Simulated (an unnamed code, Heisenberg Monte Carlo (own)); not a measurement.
# MnCu2SnS4: checking a spin model with pencil and paper

The couplings of MnCu2SnS4 come from one DFT run. What ordering temperature do they give in mean field, and can the program's values be reproduced by hand?

Method: PBEsol with U = 4.8 eV on Cu d and U = 3.2 eV on Mn d; plane-wave spin-polarised DFT, collinear, default PAW files, exchange couplings from one run's states, in the unnamed code.

In doubt: couplings from runs with rigid moments are approximate, which bears on exchange couplings and what follows from them.

## 1. The starting structure

It takes space group I-42m (No. 121, tetragonal). The conventional cell has a = 5.506 Å, b = 5.506 Å, c = 10.835 Å, α = 90.00°, β = 90.00°, γ = 90.00°. Nearest to Mn lie 4 S at 2.40 Å. Cu has 4 S at 2.31 Å nearest. Nearest to Sn lie 4 S at 2.47 Å. S has 2 Cu at 2.31 Å and 1 Mn at 2.40 Å and 1 Sn at 2.47 Å nearest. Nearest to S lie 2 Cu at 2.31 Å and 1 Mn at 2.40 Å and 1 Sn at 2.47 Å. Farther neighbours and most contacts between anions are not listed.

## 2. What the run gave

Contents of input.yaml:

```yaml
crystal:
  lattice:
    - [-2.753128, 2.753128, 5.417614]
    - [5.506256, -5.506256, 10.835228]
    - [2.753128, 2.753128, -5.417614]
  atoms:
    - { symbol: Mn, position: [0.0, 0.0, 0.0], spin: 4.2 }
    - { symbol: Mn, position: [0.0, 0.5, 0.0], spin: -4.2 }
    - { symbol: Cu, position: [0.75, 0.125, 0.5] }
    - { symbol: Cu, position: [0.75, 0.625, 0.5] }
    - { symbol: Cu, position: [0.25, 0.375, 0.5] }
    - { symbol: Cu, position: [0.25, 0.875, 0.5] }
    - { symbol: Sn, position: [0.5, 0.25, 0.0] }
    - { symbol: Sn, position: [0.5, 0.75, 0.0] }
    - { symbol: S, position: [0.379198, 0.44499, 0.0] }
    - { symbol: S, position: [0.379198, 0.94499, 0.0] }
    - { symbol: S, position: [0.88998, 0.189599, 0.0] }
    - { symbol: S, position: [0.88998, 0.689599, 0.0] }
    - { symbol: S, position: [0.620802, 0.310401, 0.510782] }
    - { symbol: S, position: [0.620802, 0.810401, 0.510782] }
    - { symbol: S, position: [0.11002, 0.05501, 0.489218] }
    - { symbol: S, position: [0.11002, 0.55501, 0.489218] }
magnetization:
  spin_polarized: true
kpoints:
  mp_grid: { grid: [6, 3, 6] }
  band_path:
    path:
      - [0.0, 0.0, 0.0]
      - [-0.3145619587, 0.6291239175, -0.3145619587]
      - [-0.6854380413, -0.6291239175, 0.3145619587]
      - [-0.5, -1.0, 0.5]
      - [0.0, 0.0, 0.0]
      - [-0.5, -0.5, 0.5]
      - [-0.7177190206, -0.0645619587, 0.2822809794]
    npoints: 11
hamiltonian:
  xc: pbesol
  hubbard:
    sites:
      - { species: Cu, l: d, u_eff: 4.8, starting_ns: occupation_matrices }
      - { species: Mn, l: d, u_eff: 3.2, starting_ns: occupation_matrices }
    projectors: ortho-atomic
scf:
  occupations: { method: fermi_dirac, width: 0.05 }
  lower_state_search: "off"
output:
  write_bands: true
  eigenstates:
    nscf_kmesh: { grid: [6, 3, 6] }
    top_band: c182
    exchange_couplings: { magnetic: [{ species: Mn }], moments: rigid }
checkpoint:
  read: ground.run
```

Run with:

```console
dft run input.yaml --threads 4 --pin off --max-ram 8192MiB --backend cpu --events-out ev --progress --plain --runs-dir out
```

Numbers of over 12 decimals in the logs are rounded to 6 here.

What it wrote:

```text
[...]
k-point 0 ↑: bands = [... 87 lower, 6.5435, 7.4430, 7.4577, 7.5296, 8.0727, 9.4045, 9.7624, 10.0777, ... 20 higher]
  k-point 1 ↑: bands = [... 87 lower, 6.7369, 6.9602, 7.2356, 7.4218, 8.7042, 9.0038, 9.9439, 10.1959, ... 20 higher]
  k-point 2 ↑: bands = [... 87 lower, 6.6761, 6.8727, 7.0007, 7.2400, 8.8051, 9.0429, 10.1080, 10.2334, ... 20 higher]
  k-point 33 ↓: bands = [... 87 lower, 6.4450, 6.6341, 6.8437, 7.2221, 8.8614, 9.3020, 9.6682, 9.8564, ... 20 higher]
Occupation matrices written to <dir>
[key lines of the parts left out:]
SCF converged after 12 iterations
Magnetization: -0.0000 μB (91.0000 up, 91.0000 down)
Free energy (F): -53074.254983 eV
Fermi energy:    7.835738 eV
```

The job ended after 13 min (4 threads of Arm Neoverse V1, shared host; peak memory 5.1 GiB).

This run about the antiferromagnetic state, at rigid moments, gave the couplings below. The convention is E = −Σ J_ij e_i·e_j over ordered pairs of unit vectors, so every pair counts twice and J > 0 favours parallel moments. The Mn atoms that carry the moments see the same couplings, so one of them stands for all; s is +1 for neighbours whose moment is parallel in this state and −1 for opposed ones.

| distance (Å) | neighbours z | s | J (meV) |
| --- | --- | --- | --- |
| 5.51 | 2 | +1 | -0.408 |
| 5.51 | 2 | -1 | -0.409 |
| 6.67 | 4 | +1 | -0.0446 |
| 6.67 | 4 | -1 | -0.0486 |
| 7.79 | 4 | -1 | -0.891 |
| 10.25 | 8 | +1 | -0.0896 |
| 10.25 | 8 | -1 | -0.0892 |

Shells beyond 10.25 Å are left out: from this cut on the running sum stays, over the next shells, within 2.5 % of the sum out to 10.8 Å, so closeness to the program's value is partly built in; the exercise shows the formula.

## 3. Mean-field temperature

Replace the neighbours of one spin by their thermal mean, ⟨e_j⟩ = s_j m ẑ. Since each pair enters the energy twice, the spin feels E = −h e_z with h = 2 J₀ m and J₀ = Σ z s J. A classical unit vector in this field has m = L(h/k_BT), and the Langevin function starts as L(x) ≈ x/3. A solution with m ≠ 0 first appears where 2 J₀/(3 k_BT) = 1.

| distance (Å) | z × s × J | term (meV) | running J₀ (meV) | 2 J₀/3k_B (K) |
| --- | --- | --- | --- | --- |
| 5.51 | 2 × (+1) × (-0.408) | -0.816 | -0.816 | -6.31 |
| 5.51 | 2 × (-1) × (-0.409) | 0.818 | 0.00200 | 0.0155 |
| 6.67 | 4 × (+1) × (-0.0446) | -0.178 | -0.176 | -1.36 |
| 6.67 | 4 × (-1) × (-0.0486) | 0.194 | 0.0180 | 0.139 |
| 7.79 | 4 × (-1) × (-0.891) | 3.56 | 3.58 | 27.7 |
| 10.25 | 8 × (+1) × (-0.0896) | -0.717 | 2.87 | 22.2 |
| 10.25 | 8 × (-1) × (-0.0892) | 0.714 | 3.58 | 27.7 |

With k_B = 0.08617 meV/K: T = 2 × 3.579 / (3 × 0.08617) = 27.7 K. The program, summing all shells, gives 27.8 K.

## 4. Results

```
J₀ from the table                     : 3.58 meV
mean-field temperature by hand        : 27.7 K
mean-field temperature of the program : 27.8 K
```

The table gives J₀ = 3.58 meV and a mean-field temperature of 27.7 K, 0.36 % from the program's value. Summed by distance, the neighbours at 7.79 Å support the order most, with 3.56 meV. The negative terms, 3 of 7, work against the order and lower J₀ by 1.71 meV together. Fluctuations lower the estimate: 14.4 K by Monte Carlo (own code), smoothed heat-capacity peak and 10.6 K by its susceptibility peak, against 27.8 K in mean field.

**Limits.** In sibling runs with other settings (the functional; 1 of 1 at rigid moments) this order has 32.2 K in mean field. This exercise is set only for crystals whose listed pairs give the program's mean-field value within 4 %, so that agreement is no test of the method. Temperatures are for classical spins of fixed length. Couplings at rigid moments can miss size and sign. The cell is a computed entry of a database, at its computed volume; whether it is the phase that this substance takes at low temperature was not checked, so the results belong to this structure alone. The program's own search for lower states was off in the run that this rests on.

[Logs and program files are shortened in this print: banners, set-up blocks, solver, clock and traceback lines can be left out without a mark of their own.]

[Logs are printed without paths, hosts, clocks, repeated set-up lines and the standing remarks that a program may print on its own settings, such as how far it seeks lower states.]

[Hosts, paths, dates, database ids (printed as entryN), source tags and the programs' standing remarks are cut or masked in the printed files.]

[Where a cell is said to come from a database of computed structures, the database is the Materials Project.]
